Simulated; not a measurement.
Computed results, one entry a study. Some values are withheld and marked by numbers in brackets.

## Tc of ThPb3 (Pm-3m) from its phonons

It takes space group Pm-3m (No. 221, cubic). Conventional cell: a = 4.855 Å, b = 4.855 Å, c = 4.855 Å, α = 90.00°, β = 90.00°, γ = 90.00°. Nearest to Th lie 12 Pb at 3.43 Å. Nearest to Pb lie 4 Th at 3.43 Å and 8 Pb at 3.43 Å. Farther neighbours are not listed.

```
Th Pb
1.0
     4.85500    0.00000    0.00000
     0.00000    4.85500    0.00000
     0.00000    0.00000    4.85500
Th Pb
1 3
Direct
  0.00000 0.00000 0.00000
  0.00000 0.50000 0.50000
  0.50000 0.00000 0.50000
  0.50000 0.50000 0.00000
```

| Item | Value |
| --- | --- |
| method | DFT PBEsol, scalar-relativistic, plane waves, PAW |
| program | unnamed code |
| settings of one run | cutoff 420 eV, 6×6×6 k-mesh, Methfessel-Paxton occupations, smearing width 0.2 eV, 8×8×8 scattering mesh, 2×2×2 q-mesh, PAW set soft 2 |
| cost | 6 runs, 11 min in all on 4 threads of Arm Neoverse V1, shared host (the runs of this entry) |
| notes | No spin–orbit coupling, which matters for Pb and Th. The cell is held at the measured volume. By the run’s own test λ is not converged in the fine mesh: it moves by 35 % between the two finest. The run’s transport test calls it not converged in the mesh; ρ(300 K) moves by 10 % in the component that moves most. μ* is a typed number, phonons are harmonic, and spin fluctuations are left out; at μ* = 0.13 McMillan’s formula turns 1 % in λ into about 3.1 % in Tc. |
| meshes | q 2×2×2, k 6×6×6, scattering 8×8×8 |
| coupling constant λ | 0.664 |
| log mean phonon energy ħω_log | 6.85 meV |
| Allen–Dynes Tc at μ* = 0.1 | 2.5 K |
| Allen–Dynes Tc at μ* = 0.13 | 1.86 K |
| anisotropic Eliashberg Tc at μ* = 0.1 | 4.64 K |
| anisotropic Eliashberg Tc at μ* = 0.13 | [1] |

Fill in the bracketed values.

[1] anisotropic Eliashberg Tc at μ* = 0.13 (ThPb3 (Pm-3m)): 3.74 K. The mean gap at a quarter of Tc gives 2Δ/k_B Tc = 3.74, against 3.53 in weak-coupling theory.

[Logs are printed without paths, hosts, clocks, repeated set-up lines and the standing remarks that a program may print on its own settings, such as how far it seeks lower states.]

[Hosts, paths, dates, database ids (printed as entryN), source tags and the programs' standing remarks are cut or masked in the printed files.]
